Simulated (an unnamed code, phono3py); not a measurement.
# SiC (Moissanite 3C, F-43m): thermal conductivity with phono3py

The second- and third-order constants of SiC (Moissanite 3C) come from an earlier supercell run; what does phono3py make of them?

What experiment has found for this phase:
- thermal conductivity 360 W/m/K near room temperature (given in “Combining the AFLOW GIBBS and Elastic Libraries to efficiently and robustly screen thermo-mechanical properties of solids”, 2017, arXiv:1611.05714)

Program: phono3py 4.10.0. Level of theory: DFT LDA, scalar-relativistic, plane waves, PAW; phono3py on the unnamed code's force constants. Results are calculated unless marked as measured.

This is a report of a sequence of runs, with most program output left out.

**1. The structure**

It takes space group F-43m (No. 216, cubic). The conventional cell has a = 4.329 Å, b = 4.329 Å, c = 4.329 Å, α = 90.00°, β = 90.00°, γ = 90.00°. Nearest to Si lie 4 C at 1.87 Å. Nearest to C lie 4 Si at 1.87 Å. Farther neighbours are not listed.

**2. Relaxation-time solution**

The base run: each mode relaxes on its own with natural isotopes, and rates are split into normal and umklapp parts.

phono3py.yaml reads:

```yaml
phono3py:
  version: "4.10.0"
  frequency_unit_conversion_factor: 15.633302
  symmetry_tolerance: 1.00000e-05

physical_unit:
  atomic_mass: "AMU"
  length: "angstrom"

space_group:
  type: "F-43m"
  number: 216
  Hall_symbol: "F -4 2 3"

primitive_matrix:
- [  1.000000000000000,  0.000000000000000,  0.000000000000000 ]
- [  0.000000000000000,  1.000000000000000,  0.000000000000000 ]
- [  0.000000000000000,  0.000000000000000,  1.000000000000000 ]

supercell_matrix:
- [   3,   0,   0 ]
- [   0,   3,   0 ]
- [   0,   0,   3 ]

# [primitive_cell block left out]
unit_cell:
  lattice:
  - [     0.000000000000000,     2.164484127300000,     2.164484127300000 ] # a
  - [     2.164484127300000,     0.000000000000000,     2.164484127300000 ] # b
  - [     2.164484127300000,     2.164484127300000,     0.000000000000000 ] # c
  points:
  - symbol: Si # 1
    coordinates: [  0.000000000000000,  0.000000000000000,  0.000000000000000 ]
    mass: 28.085000
    reduced_to: 1
  - symbol: C # 2
    coordinates: [  0.250000000000000,  0.250000000000000,  0.250000000000000 ]
    mass: 12.011000
    reduced_to: 2

# [supercell block left out]
phonon_supercell_matrix:
- [   6,   0,   0 ]
- [   0,   6,   0 ]
- [   0,   0,   6 ]

# [phonon_primitive_cell block left out]
# [phonon_supercell block left out]
nac:
  born_effective_charge:
  - # 1 (Si)
    - [  2.731206431529793,  0.000000000000000,  0.000000000000000 ]
    - [  0.000000000000000,  2.731206431529793,  0.000000000000000 ]
    - [  0.000000000000000,  0.000000000000000,  2.731206431529794 ]
  - # 2 (C)
    - [ -2.731206431529793,  0.000000000000000,  0.000000000000000 ]
    - [  0.000000000000000, -2.731206431529793,  0.000000000000000 ]
    - [  0.000000000000000,  0.000000000000000, -2.731206431529794 ]
  dielectric_constant:
    - [  6.916828464599606,  0.000000000000000,  0.000000000000000 ]
    - [  0.000000000000000,  6.916828464599606,  0.000000000000000 ]
    - [  0.000000000000000,  0.000000000000000,  6.916828464599606 ]
  unit_conversion_factor: 14.399645
```

Started as:

```bash
> phono3py phono3py.yaml --mesh 25 25 25 --br --isotope --nu --ts 100 150 200 300 400 500 600 800
```

It took 66 s on 16 threads of Arm Neoverse V2, shared host; peak memory 0.32 GiB; 14 min of CPU time.

Numbers from this step:

```yaml
kappa_at_300_k: 511.3 W/m/K
kappa_xx_yy_zz_at_300_k: 511.3, 511.3, 511.3 W/m/K
normal_share_of_three_phonon_scattering_at_300_k: 0.508
```

W/m/K. Kappa, by row:

```
T (K)     xx     yy     zz  yz  xz  xy
  100   3465   3465   3465   0   0   0
  150   1697   1697   1697   0   0   0
  200   1006   1006   1006   0   0   0
  300  511.3  511.3  511.3   0   0   0
  400  337.6  337.6  337.6   0   0   0
  500  253.1  253.1  253.1   0   0   0
  600  203.4  203.4  203.4   0   0   0
  800  147.2  147.2  147.2   0   0   0
```

The lattice thermal conductivity, xx by temperature:

```
temperature (K)  lattice thermal conductivity, xx (W/m/K)
            100                                      3465
            150                                      1697
            200                                      1006
            300                                       511
            400                                       338
            500                                       253
            600                                       203
            800                                       147
```

The mean scattering rate at 300 K by frequency:

```
frequency (THz)  normal (1/ps)  umklapp (1/ps)
            0.6         4.3e-4          1.7e-5
            1.8        0.00199          2.3e-4
            3.0         0.0049          7.7e-4
            4.2        0.00559          6.9e-4
            5.5        0.00892         0.00331
            6.7         0.0176          0.0123
            7.9         0.0139         0.00694
            9.1         0.0159          0.0145
           10.3         0.0211          0.0269
           11.6         0.0284          0.0378
           12.8         0.0565          0.0674
           14.0         0.0758          0.0631
           15.2          0.114          0.0803
           16.4         0.0861          0.0912
           17.6         0.0795          0.0653
           18.8         0.0721          0.0435
           20.1              -               -
           21.3              -               -
           22.5          0.109           0.152
           23.7          0.169           0.131
           24.9          0.115           0.195
           26.1          0.129           0.222
           27.3          0.198             0.2
           28.6          0.314           0.134
```

The base value at 300 K is 511 W/(m K).

The lattice thermal conductivity, xx is 511 W/m/K at 300 K.

**3. Two programs, one set of constants**

This step: DFT LDA, scalar-relativistic, plane waves, PAW (unnamed code).

The unnamed code's figure includes its coherence part. Comparison, by row:

```
T (K)  unnamed RTA (W/m/K)  phono3py RTA (W/m/K)  difference (%)
  100                3524                  3465           -1.67
  150                1721                  1697           -1.39
  200                1020                  1006           -1.37
  300               518.4                 511.3           -1.37
  400               342.5                 337.6           -1.43
  500               256.9                 253.1           -1.48
  600               206.5                 203.4            -1.5
  800               149.5                 147.2           -1.54
```

**4. Without isotopes, third order supercell 3×3×3, supercell 6×6×6**

Leaving out the isotope term shows how much the natural mass disorder scatters.

This step: DFT LDA, scalar-relativistic, plane waves, PAW; phono3py on the unnamed code's force constants (phono3py 4.10.0).

phono3py.yaml is that of step 2.

Started as:

```bash
> phono3py phono3py.yaml --mesh 25 25 25 --br --ts 100 150 200 300 400 500 600 800
```

The job ended after 59 s (16 threads; peak memory 0.32 GiB).

This step gave:

```
κ at 300 K            : 586.4 W/m/K
κ xx, yy, zz at 300 K : 586.4, 586.4, 586.4 W/m/K
```

W/m/K. Kappa, by row:

```
T (K)     xx     yy     zz  yz  xz  xy
  100   7211   7211   7211   0   0   0
  150   2614   2614   2614   0   0   0
  200   1317   1317   1317   0   0   0
  300  586.4  586.4  586.4   0   0   0
  400  369.4  369.4  369.4   0   0   0
  500  270.7  270.7  270.7   0   0   0
  600  214.6  214.6  214.6   0   0   0
  800    153    153    153   0   0   0
```

κ at 300 K goes from 511 in the base run to 586 W/(m K).

**5. Another q-mesh, third order supercell 3×3×3, supercell 6×6×6**

The q-mesh of the transport sums changes, with the same scattering terms.

phono3py.yaml is that of step 4.

Started as:

```bash
> phono3py phono3py.yaml --mesh 5 5 5 --br --isotope --ts 100 300 600
```

It took 1.6 s on 16 threads; peak memory 0.32 GiB.

Numbers from this step:

* κ at 300 K: 300.8 W/m/K
* κ xx, yy, zz at 300 K: 300.8, 300.8, 300.8 W/m/K

W/m/K. Kappa, by row:

```
T (K)     xx     yy     zz  yz  xz  xy
  100   1221   1221   1221   0   0   0
  300  300.8  300.8  300.8   0   0   0
  600  129.5  129.5  129.5   0   0   0
```

This mesh is too coarse for the transport sums: κ at 300 K comes out at 301 against 511 W/(m K) in the base run.

**6. Another q-mesh, third order supercell 3×3×3, supercell 6×6×6 (run 2)**

phono3py.yaml is that of step 5.

Started as:

```bash
> phono3py phono3py.yaml --mesh 9 9 9 --br --isotope --ts 100 300 600
```

It took 1.8 s on 16 threads; peak memory 0.32 GiB.

This mesh is too coarse for the transport sums: κ at 300 K comes out at 408 against 511 W/(m K) in the base run.

**7. Another q-mesh, third order supercell 3×3×3, supercell 6×6×6 (run 3)**

phono3py.yaml is that of step 6.

Started as:

```bash
> phono3py phono3py.yaml --mesh 13 13 13 --br --isotope --ts 100 300 600
```

The job ended after 3.2 s (16 threads; peak memory 0.32 GiB; 21 s of CPU time).

κ at 300 K goes from 511 in the base run to 452 W/(m K).

**8. Another q-mesh, third order supercell 3×3×3, supercell 6×6×6 (run 4)**

phono3py.yaml is that of step 7.

Started as:

```bash
> phono3py phono3py.yaml --mesh 17 17 17 --br --isotope --ts 100 300 600
```

It took 8.8 s on 16 threads; peak memory 0.32 GiB.

κ at 300 K goes from 511 in the base run to 466 W/(m K).

**9. Another q-mesh, third order supercell 3×3×3, supercell 6×6×6 (run 5)**

phono3py.yaml is that of step 8.

Started as:

```bash
> phono3py phono3py.yaml --mesh 23 23 23 --br --isotope --ts 100 300 600
```

Run time: 42 s. Hardware: 16 threads; peak memory 0.32 GiB; 8.6 min of CPU time.

W/m/K. Kappa, by row:

```
T (K)     xx     yy     zz  yz  xz  xy
  100   3374   3374   3374   0   0   0
  300  502.8  502.8  502.8   0   0   0
  600    201    201    201   0   0   0
```

κ at 300 K goes from 511 in the base run to 503 W/(m K).

**10. Another q-mesh, third order supercell 3×3×3, supercell 6×6×6 (run 6)**

phono3py.yaml is that of step 9.

Started as:

```bash
> phono3py phono3py.yaml --mesh 29 29 29 --br --isotope --ts 100 300 600
```

The job ended after 2.4 min (16 threads; peak memory 0.32 GiB; 33 min of CPU time).

W/m/K. Kappa, by row:

```
T (K)     xx     yy     zz  yz  xz  xy
  100   3563   3563   3563   0   0   0
  300  539.2  539.2  539.2   0   0   0
  600  217.6  217.6  217.6   0   0   0
```

κ at 300 K goes from 511 in the base run to 539 W/(m K).

**11. Another q-mesh, third order supercell 3×3×3, supercell 6×6×6 (run 7)**

phono3py.yaml is that of step 10.

Started as:

```bash
> phono3py phono3py.yaml --mesh 37 37 37 --br --isotope --ts 100 300 600
```

Run time: 11 min. Hardware: 16 threads; peak memory 0.32 GiB; 2.4 h of CPU time.

W/m/K. Kappa, by row:

```
T (K)     xx     yy     zz  yz  xz  xy
  100   3733   3733   3733   0   0   0
  300  552.3  552.3  552.3   0   0   0
  600  223.2  223.2  223.2   0   0   0
```

κ at 300 K goes from 511 in the base run to 552 W/(m K).

**12. Mesh convergence**

This step: DFT LDA, scalar-relativistic, plane waves, PAW (phono3py 4.10.0).

Series, by row:

```
mesh points along each axis  kappa at 100 K (W/m/K)  kappa at 300 K (W/m/K)  kappa at 600 K (W/m/K)  seconds
                          5                    1221                   300.8                   129.5     1.63
                          9                    2151                   407.9                   169.7     1.84
                         13                    2775                   451.7                   177.8     3.24
                         17                    3047                   465.9                   187.7     8.79
                         23                    3374                   502.8                     201    41.56
                         29                    3563                   539.2                   217.6    145.8
                         37                    3733                   552.3                   223.2    655.2
```

**13. Boundary scattering, third order supercell 3×3×3, supercell 6×6×6**

A boundary term v/L is added to each rate, a simple model of grains or a thin sample.

This step: DFT LDA, scalar-relativistic, plane waves, PAW; phono3py on the unnamed code's force constants (phono3py 4.10.0).

phono3py.yaml is that of step 11.

Started as:

```bash
> phono3py phono3py.yaml --mesh 25 25 25 --br --isotope --boundary-mfp 0.3 --ts 100 150 200 300 400 500 600 800
```

It took 74 s on 16 threads; peak memory 0.32 GiB; 14 min of CPU time.

Numbers from this step:

- κ at 300 K: 190.4 W/m/K
- κ xx, yy, zz at 300 K: 190.4, 190.4, 190.4 W/m/K

W/m/K. Kappa, by row:

```
T (K)     xx     yy     zz  yz  xz  xy
  100  128.6  128.6  128.6   0   0   0
  150  207.8  207.8  207.8   0   0   0
  200  223.1  223.1  223.1   0   0   0
  300  190.4  190.4  190.4   0   0   0
  400  156.3  156.3  156.3   0   0   0
  500  131.8  131.8  131.8   0   0   0
  600  114.2  114.2  114.2   0   0   0
  800  90.59  90.59  90.59   0   0   0
```

κ at 300 K goes from 511 in the base run to 190 W/(m K).

**14. Boundary scattering, third order supercell 3×3×3, supercell 6×6×6 (run 2)**

phono3py.yaml is that of step 13.

Started as:

```bash
> phono3py phono3py.yaml --mesh 25 25 25 --br --isotope --boundary-mfp 1 --ts 100 150 200 300 400 500 600 800
```

Elapsed: 75 s, on 16 threads; peak memory 0.32 GiB.

This step gave:

- κ at 300 K: 285.7 W/m/K
- κ xx, yy, zz at 300 K: 285.7, 285.7, 285.7 W/m/K

W/m/K. Kappa, by row:

```
T (K)     xx     yy     zz  yz  xz  xy
  100  302.1  302.1  302.1   0   0   0
  150  411.5  411.5  411.5   0   0   0
  200  388.9  388.9  388.9   0   0   0
  300  285.7  285.7  285.7   0   0   0
  400    217    217    217   0   0   0
  500  174.7  174.7  174.7   0   0   0
  600  146.7  146.7  146.7   0   0   0
  800    112    112    112   0   0   0
```

κ at 300 K goes from 511 in the base run to 286 W/(m K).

**15. Direct solution of the linearised equation, third order supercell 3×3×3, supercell 6×6×6**

Solving the linearised equation directly keeps the heat that normal processes pass on between modes; it is dearer, so the mesh may be smaller.

phono3py.yaml is that of step 14.

Started as:

```bash
> phono3py phono3py.yaml --mesh 19 19 19 --lbte --isotope --ts 100 300 600
```

Elapsed: 5 min, on 16 threads; peak memory 0.49 GiB; 7.7 min of CPU time.

This step gave:

```
κ at 300 K            : 490 W/m/K
κ xx, yy, zz at 300 K : 490, 490, 490 W/m/K
```

W/m/K. Kappa, by row:

```
T (K)     xx     yy     zz  yz  xz  xy  RTA mean
  100   3175   3175   3175   0   0   0      3119
  300    490    490    490   0   0   0     469.3
  600  198.1  198.1  198.1   0   0   0     187.9
```

On this mesh the direct solution gives 490 W/(m K) at 300 K; the base run used another mesh, so the two can't be set side by side.

For the κ at 300 K, step 2 gave 511 W/m/K; this run, with q-mesh of the transport sums 19×19×19 and solver LBTE, gives 490 W/m/K (-4 %).

**16. Adding coherences, third order supercell 3×3×3, supercell 6×6×6**

Close branches can carry heat by tunnelling between them, which the particle picture leaves out.

phono3py.yaml is that of step 15.

Started as:

```bash
> phono3py phono3py.yaml --mesh 25 25 25 --br --isotope --tt smm19 --ts 100 150 200 300 400 500 600 800
```

Elapsed: 67 s, on 16 threads; peak memory 0.32 GiB; 14 min of CPU time.

This step gave:

```
κ at 300 K            : 514.9 W/m/K
κ xx, yy, zz at 300 K : 514.9, 514.9, 514.9 W/m/K
```

W/m/K. Kappa, by row:

```
T (K)     xx     yy     zz  yz  xz  xy  intra mean  inter mean
  100   3496   3496   3496   0   0   0        3465       30.65
  150   1709   1709   1709   0   0   0        1697       12.14
  200   1013   1013   1013   0   0   0        1006       6.958
  300  514.9  514.9  514.9   0   0   0       511.3       3.655
  400  340.1  340.1  340.1   0   0   0       337.6       2.523
  500    255    255    255   0   0   0       253.1       1.959
  600    205    205    205   0   0   0       203.4       1.619
  800  148.4  148.4  148.4   0   0   0       147.2       1.227
```

κ at 300 K goes from 511 in the base run to 515 W/(m K).

**17. Gaussian smearing, third order supercell 3×3×3, supercell 6×6×6**

A Gaussian replaces the tetrahedron method for energy conservation; its width must match the mesh.

phono3py.yaml is that of step 16.

Started as:

```bash
> phono3py phono3py.yaml --mesh 25 25 25 --br --isotope --sigma 0.1 --ts 100 300 600
```

The job ended after 60 s (16 threads; peak memory 0.32 GiB; 13 min of CPU time).

This step gave:

```
κ at 300 K            : 503.3 W/m/K
κ xx, yy, zz at 300 K : 503.3, 503.3, 503.3 W/m/K
```

W/m/K. Kappa, by row:

```
T (K)     xx     yy     zz  yz  xz  xy
  100   3173   3173   3173   0   0   0
  300  503.3  503.3  503.3   0   0   0
  600  200.8  200.8  200.8   0   0   0
```

With a width of 0.1 THz κ at 300 K is 503 W/(m K), -1.6 % from the tetrahedron value.

**18. Gaussian smearing, third order supercell 3×3×3, supercell 6×6×6 (run 2)**

phono3py.yaml is that of step 17.

Started as:

```bash
> phono3py phono3py.yaml --mesh 25 25 25 --br --isotope --sigma 0.4 --ts 100 300 600
```

Run time: 60 s. Hardware: 16 threads; peak memory 0.32 GiB.

This step gave:

```yaml
kappa_at_300_k: 464.3 W/m/K
kappa_xx_yy_zz_at_300_k: 464.3, 464.3, 464.3 W/m/K
```

W/m/K. Kappa, by row:

```
T (K)     xx     yy     zz  yz  xz  xy
  100   3034   3034   3034   0   0   0
  300  464.3  464.3  464.3   0   0   0
  600  181.8  181.8  181.8   0   0   0
```

With a width of 0.4 THz κ at 300 K is 464 W/(m K), -9.2 % from the tetrahedron value; a width this large blurs energy conservation.

Between step 17 and this run (sigma 0.4 THz) the value for the κ at 300 K moves from 503 W/m/K to 464 W/m/K (-8 %).

**19. Two-phonon phase space, third order supercell 3×3×3, supercell 6×6×6**

The two-phonon density of states counts the channels open to a mode, without matrix elements.

phono3py.yaml is that of step 18.

Started as:

```bash
> phono3py phono3py.yaml --mesh 29 29 29 --jdos --gp 0 --num-freq-points 80
```

Elapsed: 1.8 s, on 16 threads; peak memory 0.32 GiB; 3.5 s of CPU time.

The joint density of states at Gamma by frequency; read off at these points:

```
frequency (THz)  absorption class (1/THz)  decay class (1/THz)
            0.0                         0                    0
            0.7                      1.07               1.6e-4
            1.5                     0.792               6.3e-4
            3.0                      3.36              0.00374
            4.5                      1.38              0.00890
            6.7                      1.92               0.0215
            8.2                     0.862               0.0338
            9.6                      1.76               0.0507
           11.1                      1.14               0.0742
           12.6                      2.01                0.108
           14.1                      1.86                0.161
           15.6                      1.49                0.274
           17.1                     0.928                0.331
           19.3                     0.376                0.421
           20.8                     0.220                0.510
           22.2                     0.119                0.593
           23.7                    0.0635                0.616
           25.2                    0.0335                0.573
           26.7                    0.0141                0.720
           28.2                    8.8e-5                0.630
           30.4                         0                0.801
           31.9                         0                 1.39
           33.4                         0                 2.28
           34.9                         0                 1.79
           36.3                         0                 2.12
           37.8                         0                0.879
           39.3                         0                 1.85
           41.5                         0                0.657
           43.0                         0                0.386
           44.5                         0                    0
           46.0                         0                 2.29
           47.5                         0                0.636
           49.0                         0                 2.93
           50.4                         0                0.659
           51.9                         0                0.576
           54.1                         0               0.0821
           55.6                         0               0.0587
           57.1                         0               0.0364
           58.6                         0                    0
```

Distinct peaks of the joint density of states at Gamma (absorption class) stand at 3.0, 6.7, 9.6 and 12.6 THz; the one at 2.97 THz is strongest.

[end of part 1 of 2]

[Logs are printed without paths, hosts, clocks, repeated set-up lines and the standing remarks that a program may print on its own settings, such as how far it seeks lower states.]

[Hosts, paths, dates, database ids (printed as entryN), source tags and the programs' standing remarks are cut or masked in the printed files.]

[A step with changed settings may run another functional than the one named; its input shows which.]

[Pressures of single members of a volume series are the stress at the run's cutoff; with an incomplete basis they can lie off −dE/dV of the same runs, and they are not shown converged.]
